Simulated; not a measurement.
# The vacancy V_Th in ThSiO4 (I4_1/amd) at charge −4, part 2 of 2

Aim: the structure, spin and electronic states of V_Th in ThSiO4 (I4_1/amd) with charge −4. The model is a cell of 96 host atoms with 1 Th taken out.

Plane-wave PAW DFT, PBEsol; relaxation and single points of a defect supercell at fixed charge in a uniform background.

So far: Starting point; Relaxing the atoms, PBEsol.

## 3. Levels and charges at this geometry

Level of this step: plane-wave PAW DFT, PBEsol; single point of a supercell at fixed charge in a uniform background; PAW set soft_1.

The energy is taken again at one point at (¼, ¼, ¼), on the same structure. This run also reports how far each state near the gap is spread.

The sampling is now one point at (¼, ¼, ¼).

The input, qm4.semi/input.yaml:

```yaml
crystal:
  checkpoint: "../qm4.relax.run"
  host: checkpoint
total_charge: -4
basis:
  ecutwfc: 420
  xc_grid: 2
hamiltonian:
  xc: pbesol
  pseudopotentials: { kind: paw, paw: { folder: soft_1 }, xc_functional: pbe }
kpoints:
  mp_grid: { grid: [1, 1, 1], shift: [0.25, 0.25, 0.25] }
scf:
  occupations: { method: fermi_dirac, width: 0.01 }
  max_iter: 60
output:
  forces: true
  charged_corrections:
    epsilon: [3.7, 3.7, 3.93]
    static_epsilon: [13.49, 13.49, 12.0]
    defect_position: [0.75, 0.75, 0.5]
  eigenvalues: true
  eigenstates: { localisation: true }
  populations: true
checkpoint:
  read: "../qm4.relax.run"
  write: "../qm4.semi.run"
  compress: false
  write_wavefunctions: false
  write_every: 100000
```

Started as:

```
$ dft run input.yaml --threads 4 --pin off --max-ram 17899MiB --backend cpu --events-out ev --progress --plain --runs-dir out
```

Numbers of over 12 decimals in the logs are rounded to 6 here.

The log of the run:

```text
[...]
crystal.checkpoint: the structure is that of <dir>, a `relax` run, at its step 5: its result, under pbesol at a charge of -4 e; 95 atoms read, 0 with a starting moment; crystal.structure_sha256 for this input is
Th: projections on atomic orbitals take those of the free atom [Xe 4f14 5d10] 5f0 6s2 6p6 6d2 7s2, of charge +0.00 (hamiltonian.pseudopotentials.projection_atoms); [...]
[...]
Crystal: 95 atoms, lattice volume = 1281.617 Å³
Basis set: ecut = 420 eV, 25017 PW (Γ), exchange–correlation on 160×160×160 points (8 copies of the dense FFT grid, shifted against one another)
Bands: 411, of which v1, the nominal top of the filled ones, is band 316 counted from 1 (315 counted from 0)
Symmetry: 1 space group operations
[...]
k-points: 1
[...]
Stability of the state it starts from, as read at its close in the unpolarized treatment: not read negative (Ritz values of 1 − χ₀K, real part plus size of imaginary part, from 1.1 to 1.1, by its mixing steps under no symmetry)
[...]
iter 1 solved again at ethr=6.41e-7 eV; its pass at ethr=3.10e-3 eV (dr2=4.05e-3 eV) is discarded
[...]
SCF iter   6: F=-241878.893855 eV  HF=-241878.893855 eV  |F-HF|=2.24e-8  |Δ(HF+E_count)|=   7.62e-8  Δρ=1.29e-6  dr2=3.16e-8  ethr=1.58e-11  ⟨swp⟩=3.0  Hψ=1747  notcnv=0
SCF 1 converged in 6 iterations: F = -241878.893855 eV  dr2 = 3.16e-8
[...]
SCF converged after 6 iterations
Free energy (F): -241878.893855 eV
[...]
Internal energy: -241878.893855 eV  (E = F + TS)
E sigma→0 (E₀):  -241878.893855 eV
Fermi energy:    9.766918 eV
[...]
--- Forces (eV/Å), atoms counted from 1 ---
  atom   1  Th     0.00017352     0.00153557     0.00006123
  atom   2  Th     0.00003846     0.00080657    -0.00581552
  [... 12 atoms left out ...]
  atom  15  Si    -0.00033894     0.00082041    -0.00657573
  [... 32 atoms left out ...]
  atom  48  O      0.00040514    -0.00029173    -0.00582974
  [... 7 atoms left out ...]
  atom  56  O     -0.00244746     0.00095367     0.00556202
  [... 22 atoms left out ...]
  atom  79  O      0.00069445     0.00911527     0.00957612
  [... 1 atom left out ...]
  atom  81  O     -0.00130572    -0.00247228    -0.00575105
  atom  82  O      0.00851735     0.00060301    -0.00964939
  [... 3 atoms left out ...]
  atom  86  Si     0.00236047    -0.00024703     0.00824470
  [... 1 atom left out ...]
  atom  88  O      0.00068627     0.00080248     0.00567900
  atom  89  O     -0.00090339    -0.00812093     0.00911015
  [... 4 atoms left out ...]
  atom  94  O     -0.00978307    -0.00079164    -0.00912255
  [... 1 atom left out ...]
  max |Σ_I F_I| component: 2.50e-6 eV/Å
[...]
F Makov-Payne    = n/a  (the rows are of the electrons' constant alone; dft place-levels tells what screens the charge)
[...]
--- Band table (eV) ---
[...]
--- Löwdin populations: 95 sites ---
  site symbol       q [e]
     0     Th     10.8864
     1     Th     10.8976
  [... 12 atoms left out ...]
    14     Si      2.4360
  [... 32 atoms left out ...]
    47      O      6.6261
  [... 7 atoms left out ...]
    55      O      6.6261
  [... 22 atoms left out ...]
    78      O      6.6444
  [... 1 atom left out ...]
    80      O      6.6262
    81      O      6.6445
  [... 3 atoms left out ...]
    85     Si      2.4360
  [... 1 atom left out ...]
    87      O      6.6262
    88      O      6.6444
  [... 4 atoms left out ...]
    93      O      6.6444
  [... 1 atom left out ...]
  spilling = 0.007601 (of n_electrons = 632.000000)
```

Run time: 43 s. Hardware: 4 threads of Arm Neoverse V2, shared host; peak memory 2.8 GiB; 2.7 min of CPU time.

Reading the cycles: dr2 is the Hartree energy of the density residual (eV), the measure of convergence; HF is the Harris–Foulkes estimate of the energy, which meets the free energy F at convergence.

Under PBEsol at one point at (¼, ¼, ¼) the largest force component on this structure is 0.02 eV/Å.

States next to the filling edge at the first k-point, on the run's own zero (eigenstates.tsv). The participation number counts the atoms that a state is spread over, of 95; bands count from 0.

```tsv
spin	band	energy (eV)	occupation	participation	largest share on	share
both	310	7.055	2.00	20.2	O88	0.10
both	311	7.124	2.00	22.1	O82	0.07
both	312	7.246	2.00	10.1	O48	0.15
both	313	7.264	2.00	10.6	O56	0.15
both	314	7.279	2.00	15.5	O79	0.10
both	315	7.330	2.00	17.3	O94	0.10
both	316	12.211	0.00	14.6	Th73	0.11
both	317	12.212	0.00	15.0	Th1	0.10
both	318	12.231	0.00	20.1	Th26	0.08
both	319	12.247	0.00	18.6	Th61	0.10
both	320	12.261	0.00	19.3	Th2	0.08
```

Under PBEsol at one point at (¼, ¼, ¼), the highest filled state is spread over 17 of 95 atoms, and the lowest empty one, 4.88 eV above it, is spread over 15 of 95 atoms.

Valence electrons by atom (Löwdin), nearest atoms first, with the excess over far atoms of the same element, which can also hold differences between inequivalent host sites (the log counts sites from 0):

```tsv
atom	distance from the centre (Å)	electrons	excess
O82	2.46	6.644	0.003
O89	2.47	6.644	0.003
O79	2.47	6.644	0.003
O94	2.47	6.644	0.003
O56	2.68	6.626	-0.016
O48	2.68	6.626	-0.016
O81	2.68	6.626	-0.016
O88	2.69	6.626	-0.016
```

From the caveats of place-levels on the PBEsol run of this state at one point at (¼, ¼, ¼), each cut to its opening words:

- charge −4: how wide its charge is, is not read beside other atoms or cores, and a band state would take no correction
- charge −4: its alignment with the host at atomic sites is doubtful: the mean over the far sites moves by -0.3310 eV from their farther parts to their nearer, more than [...]
- charge −4: its displacements don't fall off away from the defect: farther atoms stand 0.036 Å off the host's places

## 4. Summary of results

| Property | Result |
| --- | --- |
| charge | −4 |
| total moment | none, the run has no spin polarisation |
| energy gained in the first finished relaxation of this state as set up | 5.62 eV, from the randomly displaced start |
| largest displacement from the ideal sites | 0.23 Å |
| atoms nearest to the centre | O 2.46, O 2.47, O 2.47, O 2.47, O 2.68, O 2.68, O 2.68, O 2.69 Å |
| correction by place-levels, image charge and alignment (PBEsol) | 3.84 eV |
| highest filled state at the first k-point | spread over 17 of 95 atoms |
| lowest empty state at the first k-point | 4.88 eV above it, spread over 15 of 95 atoms |

**Reading.** At charge −4 the cell relaxes by 5.62 eV from its start (a figure that depends in part on that start) in its first finished relaxation; after the last one (PBEsol) atoms stand up to 0.23 Å from the ideal sites; at the first k-point the highest filled state is spread over 17 of 95 atoms and the lowest empty one lies 4.88 eV above it. place-levels (PBEsol) holds charge −4 at 0 μB, and puts (−3/−4) at 0.90 eV above the valence top, with a gap of 4.99 eV. The energy fell by 5.617 eV from the randomly displaced start; against the sites as typed, O48 ends farthest off, by 0.23 Å, once the mean shift is taken out. What this leaves open: one k-point off the zone centre stands for the whole zone; PBEsol makes the gap too small and tends to spread out bound carriers; spin–orbit coupling, which can matter with heavy atoms, is left out.

[Logs are printed without paths, hosts, clocks, repeated set-up lines and the standing remarks that a program may print on its own settings, such as how far it seeks lower states.]

[Hosts, paths, dates, database ids (printed as entryN), source tags and the programs' standing remarks are cut or masked in the printed files.]

[A defect's name tells the site on which it was built; relaxed atoms can leave that site.]

[For some hosts the program warned that the k-mesh of the response run may be too coarse for force constants and the static dielectric constant; such warnings are not shown here.]
